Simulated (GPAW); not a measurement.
Planning a run of GPAW 26.7.0 on TiO2 (Rutile). The input:

```python
import json
import numpy as np
from gpaw.mpi import world
from gpaw.response.g0w0 import G0W0

gw = G0W0('full.gpw',
    filename='gw',
    kpts=[0],
    bands=(22, 26),
    ecut=np.float64(130.0),
    integrate_gamma='WS',
    ppa=True,
    ecut_extrapolation=True)
gw.calculate()
res = {mode: {k: v for k, v in r.items() if k != 'sigma_eskwn'}
       for mode, r in gw.all_results.items()}

if world.rank == 0:
    with open('result.json', 'w') as f:
        json.dump(res, f, default=lambda x: x.tolist())
```

```sh
mpirun -n 4 gpaw python run.py
```

The stored states that it reads are on a 4×4×4 mesh. Symmetry: P4_2/mnm, No. 136, tetragonal system. The conventional cell has a = 4.592 Å, b = 4.592 Å, c = 2.957 Å, α = 90.00°, β = 90.00°, γ = 90.00°. Nearest to Ti lie 6 O at 1.95 to 1.98 Å. Nearest to O lie 3 Ti at 1.95 to 1.98 Å. Farther neighbours and most contacts between anions are not listed.

How long will it take on 4 MPI ranks of Arm Neoverse V1, shared host, and how much memory?

It took 5.7 min; on shared hardware allow 2.9 min to 11 min. Peak host memory was 1.7 GiB.

The screening grows as filled bands × empty bands × pairs of k points, times the square of the screening basis for the matrix.

[Paths, hosts, dates, memory and timing lines, banners, echoed tables and standing remarks are left out of the program output.]

[Logs are printed without paths, hosts, clocks, repeated set-up lines and the standing remarks that a program may print on its own settings, such as how far it seeks lower states.]

[Runs of the session that timed out or met a known fault of the program may be left out.]

[Hosts, paths, dates, database ids (printed as entryN), source tags and the programs' standing remarks are cut or masked in the printed files.]
